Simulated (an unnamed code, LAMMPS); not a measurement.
**What do other settings change for Ga2O3 with crystalline order left by the classical run (115 atoms)?**

Density of this cell: 6.09 g/cm³. The cell holds 115 atoms: 46 Ga and 69 O. Cell: a = 10.555 Å, b = 10.555 Å, c = 10.555 Å, α = 90.0°, β = 90.0°, γ = 90.0°. 115 atoms (46 Fe, 69 O) placed at random at 4.28 g/cm³, melted at 4500 K for 20 ps at fixed volume with the Morse and Coulomb pair potential with partial charges (Pedone, Malavasi, Menziani, Cormack and Segre, J. Phys. Chem. B 110, 11780 (2006)). Quenched from 4500 K to 300 K at 10 K/ps and fixed volume, held 20 ps at zero pressure. Then Fe was replaced by Ga (the potential has no terms for the new elements, so the cell is a start for a DFT relaxation).

Geometry: as in the input.

Reference run: Kohn-Sham DFT, PBE, PAW (set soft_2), plane waves (unnamed code), cutoff 420 eV, Γ point, fixed occupations.

```
r.m.s. force component                           : 0.7182 eV/Å
pressure                                         : 7.936 GPa
gap (highest filled to lowest empty level) : 1.34 eV
SCF cycles                                       : 10
time                                             : 21 s on 8 threads of Arm Neoverse V2, shared host
```

**Question.** The same geometry is run again with each of these changes. How far do the results move, and how long does each run take?
- support functions medium
- k-mesh 2×2×2
- cutoff 350 eV
- spin polarised
- support functions high
- dispersion D4
- functional BLYP
- accuracy high

Differences are against the plane-wave reference (Kohn-Sham DFT, PBE, PAW (set soft_2), plane waves), whose r.m.s. force component is 0.718 eV/Å. Energies are set beside the reference only for runs with its functional, potentials and electron count. The program adds a Pulay correction for the finite basis to its stress, so pressure follows the cutoff otherwise than in a code without one. Times are for 8 threads of Arm Neoverse V2, shared host. The reference's time includes grids, which some other runs skip.

```csv
run,"Δ force, r.m.s. (meV/Å)",share of r.m.s. force (%),Δ energy (meV/atom),Δ pressure (GPa),Δ gap (eV),cycles,time,host memory (GiB)
reference,-,-,-,-,-,10,21 s,2.1
support functions medium,1.20,0.167,-5.97,-0.0354,0.0017,17,2.4 min,3.6
k-mesh 2×2×2,13.8,1.93,-5.75,0.183,0.0115,10,3.9 min,11
cutoff 350 eV,15.9,2.21,56.5,-0.203,-0.0149,10,16 s,1.7
spin polarised §,0.013,0.0018,0,0,0,13,24 s,2.4
support functions high,1.18,0.164,-6.08,-0.0473,0.002,23,12 min,14
dispersion D4,15.2,2.11,-,-4.79,0,10,19 s,2.1
functional BLYP,41.8,5.82,-,5.54,0.0462,10,18 s,2.1
accuracy high,0.012,0.0017,0,1.0e-4,0,13,22 s,2.2
```

§ No starting moments were typed, so this run doesn't test for magnetism.

Among the changes of functional, dispersion, potentials or spin set against this reference that can be judged, functional BLYP moves the forces most, by 42 meV/Å r.m.s. (5.8 %). Left aside here: spin polarised (0.013 meV/Å). Among numerical settings the force difference runs from 0.012 meV/Å (accuracy high) to 16 meV/Å (cutoff 350 eV). The tighter setting k-mesh 2×2×2 moves forces by 1.9 %, so the reference isn't converged in that respect. At 115 atoms the fastest of the runs at a preset level, support functions medium, takes roughly 7.0 times the time of plane waves (whose run also made extra analyses, so the like-for-like ratio is larger), in 17 SCF cycles against 10. In energy the support functions at preset levels lie below plane waves at 420 eV. Their grid holds more waves than that cutoff, so part of the difference is likely the reference's own basis error. 

[Logs are printed without paths, hosts, clocks, repeated set-up lines and the standing remarks that a program may print on its own settings, such as how far it seeks lower states.]

[Hosts, paths, dates, database ids (printed as entryN), source tags and the programs' standing remarks are cut or masked in the printed files.]
